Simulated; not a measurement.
# Direct or indirect: NaH (Fm-3m)

```
Na H
1.0
     0.00000    2.44000    2.44000
     2.44000    0.00000    2.44000
     2.44000    2.44000    0.00000
Na H
1 1
Direct
  0.00000 0.00000 0.00000
  0.50000 0.50000 0.50000
```

Method: PBE, independent particles, without spin-orbit coupling, line width 0.2 eV (Gaussian). The band structure gives a fundamental gap of 3.71 eV. The spectrum of vertical transitions near the edge:

```tsv
E (eV)	Im ε, E ∥ xyz
3.24	0.00
3.36	0.00
3.48	0.00
3.60	0.00
3.72	0.00
3.84	0.00
3.96	0.00
4.08	0.00
4.20	0.01
4.32	0.12
4.44	0.61
4.56	1.87
4.68	3.90
4.80	6.14
4.92	8.05
5.04	9.56
5.16	10.86
5.28	11.81
5.40	11.79
5.52	10.55
5.64	8.78
5.76	6.98
```

**Question.** Is the gap direct or indirect, and about where do vertical transitions set in?

**Answer.** Indirect, by the band path, whose least direct gap is 4.56 eV. The curves fit this: they stay near zero above 3.71 eV and rise only from about 4.6 eV, though a forbidden direct transition would look alike. Lines are broadened by 0.2 eV, which spreads the edge, and phonons, which would give weak absorption from the fundamental gap up, are left out.

Wall times of the underlying runs (PBE, NaH, 2 atoms, k-mesh 8×8×8, cutoff 420 eV), all on 4 threads of AMD EPYC 9R45 (Zen 5), shared host:

| run | dense mesh | wall time |
| --- | --- | --- |
| SCF and bands | – | 0.21 s |
| SCF and optical response | 12×12×12 | 1.2 s |

[Logs are printed without paths, hosts, clocks, repeated set-up lines and the standing remarks that a program may print on its own settings, such as how far it seeks lower states.]
